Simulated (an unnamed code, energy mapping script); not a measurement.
# Spin model of CrSBr monolayer from collinear orders

How strongly do the moments of CrSBr monolayer couple under PBE+U (-1.75 eV)? The plan is to run several orders and fit a Heisenberg model.

Program: the unnamed code. Level of theory: PBE with U = -1.75 eV on Cr d, ortho-atomic projectors; plane waves, U on orthogonalised atomic orbitals unless named otherwise, collinear spin, no spin–orbit coupling. Results are calculated unless marked as measured.

In doubt: warnings of the run leave room for a lower electronic state (steps 3, 4, 6), so energies may not be the lowest and differences between runs may mislead.

### 1. Set-up

The cell holds 6 atoms: 2 Cr, 2 S and 2 Br. Its edges and angles: a = 3.540 Å, b = 4.755 Å, c = 20.608 Å, α = 90.0°, β = 90.0°, γ = 90.0°. It derives from CrSBr. one layer cut from the bulk crystal, unrelaxed, 15 A of vacuum. Vacuum lies along c.

The cell comes from a database of computed structures, and need not be the one that the compound takes in experiment.

A negative U is typed here on purpose; it favours fractional filling, the reverse of what U is for.

### 2. Order 1: parallel, cell A of 12 atoms

The parallel order is the zero of energy for this cell and mesh.

File input.yaml:

```yaml
crystal:
  lattice:
    - [3.540456, 4.755472, 0.0]
    - [0.0, 9.510944, 0.0]
    - [0.0, 0.0, 20.607928]
  atoms:
    - { symbol: Cr, position: [0.5, 0.75, 0.45061], spin: 3.0 }
    - { symbol: Cr, position: [0.5, 0.25, 0.45061], spin: 3.0 }
    - { symbol: S, position: [0.5, 0.0, 0.471284] }
    - { symbol: S, position: [0.5, 0.5, 0.471284] }
    - { symbol: S, position: [0.0, 0.0, 0.528716] }
    - { symbol: S, position: [0.0, 0.5, 0.528716] }
    - { symbol: Br, position: [0.0, 0.0, 0.363938] }
    - { symbol: Br, position: [0.0, 0.5, 0.363938] }
    - { symbol: Cr, position: [0.0, 0.25, 0.54939], spin: 3.0 }
    - { symbol: Cr, position: [0.0, 0.75, 0.54939], spin: 3.0 }
    - { symbol: Br, position: [0.5, 0.0, 0.636062] }
    - { symbol: Br, position: [0.5, 0.5, 0.636062] }
magnetization:
  spin_polarized: true
kpoints:
  mp_grid: { grid: [7, 7, 1] }
hamiltonian:
  xc: pbe
  hubbard:
    sites: [{ species: Cr, l: d, u_eff: -1.75 }]
    projectors: ortho-atomic
scf:
  occupations: { method: fermi_dirac, width: 0.05 }
  max_iter: 80
output:
  eigenvalues: true
```

Command:

```
$ dft run input.yaml --threads 4 --pin off --max-ram 8192MiB --backend cpu --events-out ev --progress --plain --runs-dir out
```

Numbers of over 12 decimals in the logs are rounded to 6 here.

The log of the run:

```text
Engine: dft, aarch64-unknown-linux-gnu
Pseudopotentials: kind: paw
Pseudopotential: Cr, paw, valence charge 14, recommended cutoff 420 eV (normal), Cr.paw
Pseudopotential: S, paw, valence charge 6, recommended cutoff 420 eV (normal), S.paw
Pseudopotential: Br, paw, valence charge 7, recommended cutoff 420 eV (normal), Br.paw
Functional definition: PBE
  parameter kappa = 0.804
  parameter beta = 0.066725
  exchange = pbe_x(kappa = kappa, mu = beta*pi^2/3)
  correlation = pbe_c(beta = beta)
Crystal: 12 atoms, lattice volume = 693.932 Å³
Basis set: ecut = 420 eV, 13557 PW (Γ)
Bands: 72, of which v1, the nominal top of the filled ones, is band 54 counted from 1 (53 counted from 0)
Symmetry: 16 space group operations
Space group: Pmmn (ITA 59), of the structure as read, at distance tolerance 8.9e-5 Å
Magnetic group: BNS 59.405 (UNI 503), of the structure as read, at distance tolerance 8.9e-5 Å
k-points: 16 of 49
Non-local potential: Cr, projectors of the file, l = 0: 3, l = 1: 2, l = 2: 3, l = 3: 1
Non-local potential: S, projectors of the file, l = 0: 2, l = 1: 2, l = 2: 2
Non-local potential: Br, projectors of the file, l = 0: 2, l = 1: 2, l = 2: 2
PAW form: soft (Blöchl's): semilocal exchange-correlation on the pseudo side does not see the compensation charge
PAW one-centre angular grid: Cr, 590 points (default); XC on 64 Gauss nodes
PAW one-centre angular grid: S, 110 points (default); XC on 64 Gauss nodes
PAW one-centre angular grid: Br, 110 points (default); XC on 64 Gauss nodes
Initial density: superposition of atomic densities (neutral atoms: chi_scale 0, normalization atom)
Starting moments: Σ|m| = 12 μB on 4 of 12 sites
Initial wavefunctions: pseudopotential atomic-orbital guess
Functional: x = pbe(κ = 0.804, μ = 0.219515), c = pbe(β = 0.066725)
SCF iter   1: F=—  HF=-28274.281369 eV  |F-HF|=—  |Δ(HF+E_count)|=         —  Δρ=7.15e-2 (↑7.15e-2 ↓1.68e-2)  dr2=5.54e1  dr2_m=7.17e0  M=8.480 μB ∫|m|=8.610 μB  β_m=0.30  ethr=3.10e-3  ⟨swp⟩=11.4  Hψ=11600  notcnv=0
preconditioner: auto → none  [metal: Δε(μ)=0.001 eV  Ē_g=8.921 eV  σ=0.050 eV  W_gap=0.00  n_scr=88 (ndim 8)  ℏωp=12.3 eV  f_vac=0.597  D(μ)=21.75/eV (n_scr^D=162)  sad-step TF]
SCF iter   2: F=—  HF=-28265.780744 eV  |F-HF|=—  |Δ(HF+E_count)|=    8.50e0  Δρ=1.18e-2 (↑1.18e-2 ↓1.17e-2)  dr2=1.44e0  dr2_m=4.09e-1  M=11.781 μB ∫|m|=12.011 μB  β_m=1.00  ethr=3.10e-3  ⟨swp⟩=3.6  Hψ=5686  notcnv=0  defer=101
SCF iter   3: F=—  HF=-28265.971488 eV  |F-HF|=—  |Δ(HF+E_count)|=   1.91e-1  Δρ=5.96e-3 (↑5.78e-3 ↓5.96e-3)  dr2=8.04e-1  dr2_m=2.00e-2  M=11.978 μB ∫|m|=12.388 μB  β_m=1.00  ethr=1.33e-3  ⟨swp⟩=3.2  Hψ=4414  notcnv=0  defer=109
SCF iter   4: F=—  HF=-28265.809588 eV  |F-HF|=—  |Δ(HF+E_count)|=   1.62e-1  Δρ=3.59e-3 (↑3.59e-3 ↓3.28e-3)  dr2=1.55e-1  dr2_m=2.16e-3  M=11.986 μB ∫|m|=12.493 μB  β_m=0.30  ethr=7.45e-4  ⟨swp⟩=2.4  Hψ=3265  notcnv=0  defer=109
Mixer restart at iter 4: flushing history
spin-set hold released at iteration 4 (site moments contracting): the magnetisation degrees of freedom join the quasi-Newton model from the next iteration; the mixer history was flushed
SCF iter   5: F=—  HF=-28265.802501 eV  |F-HF|=—  |Δ(HF+E_count)|=   7.09e-3  Δρ=2.26e-3 (↑2.25e-3 ↓2.26e-3)  dr2=7.38e-2  dr2_m=1.28e-3  M=11.987 μB ∫|m|=12.521 μB  β_m=0.52  ethr=1.43e-4  ⟨swp⟩=2.6  Hψ=4182  notcnv=0  defer=108
SCF iter   6: F=—  HF=-28265.960678 eV  |F-HF|=—  |Δ(HF+E_count)|=   1.58e-1  Δρ=4.78e-3 (↑4.78e-3 ↓3.62e-3)  dr2=1.07e0  dr2_m=4.63e-3  M=11.984 μB ∫|m|=12.574 μB  β_m=0.34  ethr=6.83e-5  ⟨swp⟩=3.6  Hψ=5212  notcnv=0  defer=108  recentre
SCF iter   7: F=—  HF=-28265.821045 eV  |F-HF|=—  |Δ(HF+E_count)|=   1.40e-1  Δρ=8.00e-4 (↑6.61e-4 ↓8.00e-4)  dr2=1.59e-2  dr2_m=3.05e-4  M=11.986 μB ∫|m|=12.571 μB  β_m=0.31  ethr=6.83e-5  ⟨swp⟩=3.1  Hψ=5076  notcnv=0  defer=110
SCF iter   8: F=—  HF=-28265.820038 eV  |F-HF|=—  |Δ(HF+E_count)|=   1.01e-3  Δρ=4.27e-4 (↑4.27e-4 ↓1.81e-4)  dr2=1.03e-3  dr2_m=4.96e-4  M=11.987 μB ∫|m|=12.589 μB  β_m=0.45  ethr=1.47e-5  ⟨swp⟩=2.2  Hψ=3295  notcnv=0  defer=110
SCF iter   9: F=—  HF=-28265.820627 eV  |F-HF|=—  |Δ(HF+E_count)|=   5.89e-4  Δρ=2.45e-4 (↑2.45e-4 ↓6.87e-5)  dr2=6.59e-4  dr2_m=1.07e-4  M=11.988 μB ∫|m|=12.602 μB  β_m=0.56  ethr=9.57e-7  ⟨swp⟩=2.1  Hψ=3731  notcnv=0  defer=110
SCF iter  10: F=—  HF=-28265.820621 eV  |F-HF|=—  |Δ(HF+E_count)|=   6.09e-6  Δρ=4.64e-5 (↑4.64e-5 ↓2.56e-5)  dr2=8.03e-6  dr2_m=7.48e-6  M=11.988 μB ∫|m|=12.609 μB  β_m=0.60  ethr=6.11e-7  ⟨swp⟩=1.9  Hψ=2769  notcnv=0  defer=110
SCF iter  11: F=—  HF=-28265.820625 eV  |F-HF|=—  |Δ(HF+E_count)|=   3.68e-6  Δρ=1.62e-5 (↑1.22e-5 ↓1.62e-5)  dr2=1.79e-6  dr2_m=1.21e-6  M=11.988 μB ∫|m|=12.611 μB  β_m=0.67  ethr=7.43e-9  ⟨swp⟩=3.1  Hψ=4449  notcnv=0  defer=110
SCF iter  12: F=—  HF=-28265.820625 eV  |F-HF|=—  |Δ(HF+E_count)|=   6.66e-7  Δρ=4.79e-6 (↑2.45e-6 ↓4.79e-6)  dr2=3.39e-7  dr2_m=3.51e-8  M=11.988 μB ∫|m|=12.612 μB  β_m=0.72  ethr=1.65e-9  ⟨swp⟩=2.2  Hψ=3569  notcnv=0  defer=110
SCF iter  13: F=-28265.820625 eV  HF=-28265.820625 eV  |F-HF|=9.13e-9  |Δ(HF+E_count)|=   1.03e-8  Δρ=7.46e-7 (↑5.15e-7 ↓7.46e-7)  dr2=1.34e-8  dr2_m=8.88e-10  M=11.988 μB ∫|m|=12.612 μB  ethr=9.26e-11  ⟨swp⟩=14.3  Hψ=7757  notcnv=0
SCF 1 converged in 13 iterations: F = -28265.820625 eV  dr2 = 1.34e-8
  greatest PAW one-centre occupation: 1.000 electrons in one spin orbital (limit 2), on the Cr atom at site 9 (counted from 0), in its partial waves of l = 0
SCF converged after 13 iterations
Magnetization: 11.9881 μB (59.9941 up, 48.0059 down)
Absolute magnetization: 12.6094 μB (∫|ρ↑−ρ↓|, with the PAW one-centre terms)
Spin contamination: 0.1321 ħ² per cell (⟨S²⟩ above its minimum at these occupations)
Per-site moments (μB) at R_I (Å): [(2.590721, 0.986947), (2.590721, 0.986947), (-0.039368, 0.986947), (-0.039368, 0.986947), (-0.039368, 0.986947), (-0.039368, 0.986947), (0.049421, 1.037334), (0.049421, 1.037334), (2.590721, 0.986947), (2.590721, 0.986947), (0.049421, 1.037334), (0.049421, 1.037334)]
Free energy (F): -28265.820625 eV
Harris-Foulkes:  -28265.820625 eV  (|F-HF|=9.13e-9)
Internal energy: -28265.811083 eV  (E = F + TS)
E sigma→0 (E₀):  -28265.815854 eV
Entropy (-TS):   -0.009542 eV (-0.795 meV/atom)
Fermi energy:    -0.633640 eV
--- Per-component energies (eV) ---
  E_band       = -2086.431132
  E_kinetic    = 2322.524368
  E_local      = -65048.238984  (includes V_loc(G=0)·N_el)
  E_nonlocal   = 721.564049
  E_hartree    = 31205.563874
  E_xc         = -1998.007816
  E_vxc        = -1467.027086  (∫ρ·V_xc dr)
  E_hubbard    = -4.851553  (on-site DFT+U / exact-exchange correction)
  E_vhub       = 7.197447  (the Hubbard potential's part of the band-sum identity)
  E_paw        = -16176.416682  (= ΣΔE_a)
  E_vpaw       = -1033.602610  (= ΣTr[D̂ρ^β])
  E_aug_tail   = 0.001506  (compensation charges beyond the density's cutoff)
  E_ewald      = 20712.050156
  E_smearing   = -0.009542  (= −TS)
  E_closure    = -0.000000  (closes the sum)
  Σ components = -28265.820625   (vs F -28265.820625, Δ=0.00e0)
--- Band table (eV; the first three rows and the last of 32) ---
  k-point 0 ↑: bands = [... 50 lower, -1.5600, -1.4306, -1.4306, -1.2254, -1.0715, -1.0715, -0.9579, -0.9491, ... 14 higher]
  k-point 1 ↑: bands = [... 50 lower, -1.4537, -1.4209, -1.3973, -1.2194, -1.0472, -1.0434, -1.0423, -0.9546, ... 14 higher]
  k-point 2 ↑: bands = [... 50 lower, -1.4653, -1.2897, -1.1742, -1.1660, -1.1218, -1.0641, -1.0219, -1.0165, ... 14 higher]
  k-point 15 ↓: bands = [... 50 lower, -0.2760, -0.2760, 0.3553, 0.3841, 0.3841, 0.4236, 0.4654, 0.4654, ... 14 higher]
Occupation matrices written to <dir>
```

Wall time 31 s (4 threads of Arm Neoverse V2, shared host); peak memory 2.6 GiB; 2 min of CPU time.

The run ends ferromagnetic.

### 3. Run 2 (compensated +−+−; cell A, 12 atoms)

This order reverses 2 of the 2 neighbours at 3.54 Å, 2 of the 4 neighbours at 3.60 Å and 2 of the 2 neighbours at 4.75 Å, counted for an average magnetic atom.

Edit input.yaml of step 2 so:

```diff
@@ -7,3 +7,3 @@
     - { symbol: Cr, position: [0.5, 0.75, 0.45061], spin: 3.0 }
-    - { symbol: Cr, position: [0.5, 0.25, 0.45061], spin: 3.0 }
+    - { symbol: Cr, position: [0.5, 0.25, 0.45061], spin: -3.0 }
     - { symbol: S, position: [0.5, 0.0, 0.471284] }
@@ -15,3 +15,3 @@
     - { symbol: Cr, position: [0.0, 0.25, 0.54939], spin: 3.0 }
-    - { symbol: Cr, position: [0.0, 0.75, 0.54939], spin: 3.0 }
+    - { symbol: Cr, position: [0.0, 0.75, 0.54939], spin: -3.0 }
     - { symbol: Br, position: [0.5, 0.0, 0.636062] }
```

The log of the run:

```text
[...]
Crystal: 12 atoms, lattice volume = 693.932 Å³
Basis set: ecut = 420 eV, 13557 PW (Γ)
Bands: 72, of which v1, the nominal top of the filled ones, is band 54 counted from 1 (53 counted from 0)
Symmetry: 4 space group operations
[...]
k-points: 25 of 49
[...]
Starting moments: Σ|m| = 12 μB on 4 of 12 sites
Starting magnetic order: antiferromagnet; a translation exchanges its spin sublattices: spin-degenerate at every k-point
[...]
SCF iter   1: F=—  HF=-28274.698660 eV  |F-HF|=—  |Δ(HF+E_count)|=         —  Δρ=5.10e-2 (↑5.10e-2 ↓5.10e-2)  dr2=5.58e1  dr2_m=6.46e0  M=0.000 μB ∫|m|=8.921 μB  β_m=0.30  ethr=3.10e-3  ⟨swp⟩=9.2  Hψ=9026  notcnv=0  defer=18
[...]
spin=Collinear: Resta preconditioning applied to the charge; magnetization (m = ρ↑ − ρ↓) channel mixes plain (no charge-response kernel on spin).
SCF iter   2: F=—  HF=-28266.525271 eV  |F-HF|=—  |Δ(HF+E_count)|=    8.17e0  Δρ=1.89e-2 (↑1.89e-2 ↓1.89e-2)  dr2=9.60e0  dr2_m=4.52e-1  M=0.000 μB ∫|m|=11.010 μB  β_m=1.00  ethr=3.10e-3  ⟨swp⟩=4.0  Hψ=4962  notcnv=0  defer=100
[...]
SCF iter  14: F=-28265.676518 eV  HF=-28265.676518 eV  |F-HF|=1.06e-9  |Δ(HF+E_count)|=   2.13e-7  Δρ=1.02e-6 (↑1.02e-6 ↓1.02e-6)  dr2=1.74e-8  dr2_m=4.96e-9  M=0.000 μB ∫|m|=11.400 μB  ethr=9.26e-11  ⟨swp⟩=14.2  Hψ=7001  notcnv=0
SCF 1 converged in 14 iterations: F = -28265.676518 eV  dr2 = 1.74e-8
[...]
WARN: an SCF from ferromagnetic starting moments (-3.00, -3.00, 0.00, 0.00, 0.00, 0.00, 0.00, 0.00, -3.00, -3.00, 0.00, 0.00 Bohr magnetons, atom by atom) was not made, by what the run has read of turns of its moments that order reads lower: the deck asks for what bars it, or types moments that do (magnetization.spin_polarized, in the input reference, names some of the keys), or the run goes by scf.lower_state_search: light, the default, which as a rule tries one only behind a close that has lost an order of both signs, or on which an open d or half-filled 4f shell of a PAW file has lost a moment that was set nearer to Hund's than to what is left; [rest of the remark cut]
SCF converged after 14 iterations
Magnetization: 0.0000 μB (54.0000 up, 54.0000 down)
Absolute magnetization: 11.3923 μB (∫|ρ↑−ρ↓|, with the PAW one-centre terms)
[...]
Per-site moments (μB) at R_I (Å): [(2.351383, 0.986947), (-2.351383, 0.986947), (-4.1372836110380046e-17, 0.986947), (8.252229836740543e-17, 0.986947), (1.4405861139111245e-16, 0.986947), (-1.9468937003045336e-16, 0.986947), (7.047912204770099e-17, 1.037334), (-4.4436512753278745e-17, 1.037334), (2.351383, 0.986947), (-2.351383, 0.986947), (-4.599521646715206e-17, 1.037334), (2.8440228420574593e-16, 1.037334)]
Free energy (F): -28265.676518 eV
[...]
Internal energy: -28265.667539 eV  (E = F + TS)
E sigma→0 (E₀):  -28265.672028 eV
Entropy (-TS):   -0.008979 eV (-0.748 meV/atom)
Fermi energy:    -0.680379 eV
[...]
--- Band table (eV; the first three rows and the last of 50) ---
  k-point 0 ↑: bands = [... 50 lower, -1.3097, -1.1059, -1.1043, -1.0172, -0.3313, -0.1035, 0.0765, 0.0868, ... 14 higher]
  k-point 1 ↑: bands = [... 50 lower, -1.1999, -1.1202, -1.1124, -1.0243, -0.1865, -0.1310, 0.0310, 0.0771, ... 14 higher]
  k-point 2 ↑: bands = [... 50 lower, -1.1991, -1.0605, -1.0093, -0.9882, -0.2691, -0.2033, 0.1342, 0.1456, ... 14 higher]
  k-point 24 ↓: bands = [... 50 lower, -1.1567, -1.1329, -1.0128, -1.0104, -0.5175, -0.3673, 0.0002, 0.0768, ... 14 higher]
Occupation matrices written to <dir>
```

The job ended after 30 s (4 threads; peak memory 3 GiB).

The run ends antiferromagnetic, 35.96 meV a magnetic atom above the parallel order of its cell (energies taken at zero occupation width, not the printed F).

### 4. Run 3 (uncompensated +++−; cell A, 12 atoms)

This order reverses 1 of the 2 neighbours at 3.54 Å, 2 of the 4 neighbours at 3.60 Å and 1 of the 2 neighbours at 4.75 Å, counted for an average magnetic atom.

Edit input.yaml of step 3 so:

```diff
@@ -7,3 +7,3 @@
     - { symbol: Cr, position: [0.5, 0.75, 0.45061], spin: 3.0 }
-    - { symbol: Cr, position: [0.5, 0.25, 0.45061], spin: -3.0 }
+    - { symbol: Cr, position: [0.5, 0.25, 0.45061], spin: 3.0 }
     - { symbol: S, position: [0.5, 0.0, 0.471284] }
```

The log of the run:

```text
[...]
Crystal: 12 atoms, lattice volume = 693.932 Å³
Basis set: ecut = 420 eV, 13557 PW (Γ)
Bands: 72, of which v1, the nominal top of the filled ones, is band 54 counted from 1 (53 counted from 0)
Symmetry: 4 space group operations
[...]
k-points: 16 of 49
[...]
Starting moments: Σ|m| = 12 μB on 4 of 12 sites
[...]
k-point 1 ↑: bands = [... 50 lower, -1.3577, -1.2245, -1.1967, -1.1329, -0.9975, -0.9384, -0.8638, -0.2806, ... 14 higher]
  k-point 2 ↑: bands = [... 50 lower, -1.2630, -1.1910, -1.1220, -1.0461, -1.0193, -0.9570, -0.9360, -0.2534, ... 14 higher]
  k-point 15 ↓: bands = [... 50 lower, -0.9869, -0.5137, -0.3368, -0.2120, 0.1045, 0.1303, 0.3241, 0.4329, ... 14 higher]
Occupation matrices written to <dir>
[key lines of the parts left out:]
SCF converged after 26 iterations
Magnetization: 5.9817 μB (56.9908 up, 51.0092 down)
Free energy (F): -28265.710496 eV
Fermi energy:    -0.650297 eV
```

Wall time 85 s (4 threads); peak memory 2.4 GiB.

The run ends ferrimagnetic, 27.35 meV a magnetic atom above the parallel order of its cell (energies taken at zero occupation width, not the printed F).

### 5. Run 4 (parallel; cell B, 6 atoms)

A new cell needs its own zero of energy.

input.yaml, the sections that differ from step 4:

```yaml
crystal:
  lattice:
    - [3.540456, 0.0, 0.0]
    - [0.0, 4.755472, 0.0]
    - [0.0, 0.0, 20.607928]
  atoms:
    - { symbol: Cr, position: [0.5, 0.0, 0.45061], spin: 3.0 }
    - { symbol: S, position: [0.5, 0.5, 0.471284] }
    - { symbol: S, position: [0.0, 0.0, 0.528716] }
    - { symbol: Br, position: [0.0, 0.0, 0.363938] }
    - { symbol: Cr, position: [0.0, 0.5, 0.54939], spin: 3.0 }
    - { symbol: Br, position: [0.5, 0.5, 0.636062] }
kpoints:
  mp_grid: { grid: [7, 6, 1] }
# magnetization, hamiltonian, scf, output: as in step 4
```

The log of the run:

```text
[...]
Crystal: 6 atoms, lattice volume = 346.966 Å³
Basis set: ecut = 420 eV, 6737 PW (Γ)
Bands: 36, of which v1, the nominal top of the filled ones, is band 27 counted from 1 (26 counted from 0)
Symmetry: 8 space group operations
[...]
k-points: 16 of 42
[...]
Starting moments: Σ|m| = 6 μB on 2 of 6 sites
[...]
k-point 1 ↑: bands = [... 23 lower, -2.3617, -1.6156, -1.4679, -1.3865, -1.1865, -1.1003, -1.0866, 0.0315, ... 5 higher]
  k-point 2 ↑: bands = [... 23 lower, -2.5702, -1.6443, -1.5841, -1.1184, -1.0996, -1.0704, -1.0337, 0.6849, ... 5 higher]
  k-point 15 ↓: bands = [... 23 lower, -3.0262, 0.0215, 0.0215, 0.5731, 0.5731, 0.6188, 0.6188, 1.9939, ... 5 higher]
Occupation matrices written to <dir>
[key lines of the parts left out:]
SCF converged after 13 iterations
Magnetization: 5.9916 μB (29.9958 up, 24.0042 down)
Free energy (F): -14132.901288 eV
Fermi energy:    -0.638166 eV
```

Run time: 7.3 s. Hardware: 4 threads; peak memory 0.95 GiB.

The run ends ferromagnetic. For each magnetic atom its energy differs from the parallel run of the first cell by 5.32 meV, an error that one common reference would have brought in.

### 6. Run 5 (compensated +−; cell B, 6 atoms)

This order reverses 0 of the 2 neighbours at 3.54 Å, 4 of the 4 neighbours at 3.60 Å and 0 of the 2 neighbours at 4.75 Å, counted for an average magnetic atom.

Edit input.yaml of step 5 so:

```diff
@@ -10,3 +10,3 @@
     - { symbol: Br, position: [0.0, 0.0, 0.363938] }
-    - { symbol: Cr, position: [0.0, 0.5, 0.54939], spin: 3.0 }
+    - { symbol: Cr, position: [0.0, 0.5, 0.54939], spin: -3.0 }
     - { symbol: Br, position: [0.5, 0.5, 0.636062] }
```

The log of the run:

```text
[...]
Crystal: 6 atoms, lattice volume = 346.966 Å³
Basis set: ecut = 420 eV, 6737 PW (Γ)
Bands: 36, of which v1, the nominal top of the filled ones, is band 27 counted from 1 (26 counted from 0)
Symmetry: 4 space group operations
[...]
k-points: 16 of 42
[...]
Starting moments: Σ|m| = 6 μB on 2 of 6 sites
[...]
k-point 1 ↑: bands = [... 23 lower, -2.2324, -1.4752, -1.2257, -1.0014, -0.3542, -0.0239, 0.1039, 0.5613, ... 5 higher]
  k-point 2 ↑: bands = [... 23 lower, -2.4800, -1.5274, -1.0514, -0.9606, -0.3129, -0.0225, 0.3508, 1.0673, ... 5 higher]
  k-point 15 ↓: bands = [... 23 lower, -3.1078, -1.2595, -1.0178, -0.9009, -0.2612, 0.4666, 0.5584, 1.1770, ... 5 higher]
Occupation matrices written to <dir>
[key lines of the parts left out:]
SCF converged after 16 iterations
Magnetization: 0.0000 μB (27.0000 up, 27.0000 down)
Free energy (F): -14132.831497 eV
Fermi energy:    -0.700419 eV
```

Run time: 12 s. Hardware: 4 threads; peak memory 0.82 GiB; 49 s of CPU time.

The run ends antiferromagnetic, 35.42 meV a magnetic atom above the parallel order of its cell (energies taken at zero occupation width, not the printed F).

[end of part 1 of 2]

[Logs and program files are shortened in this print: banners, set-up blocks, solver, clock and traceback lines can be left out without a mark of their own.]

[Logs are printed without paths, hosts, clocks, repeated set-up lines and the standing remarks that a program may print on its own settings, such as how far it seeks lower states.]

[Hosts, paths, dates, database ids (printed as entryN), source tags and the programs' standing remarks are cut or masked in the printed files.]

[Where a cell is said to come from a database of computed structures, the database is the Materials Project.]
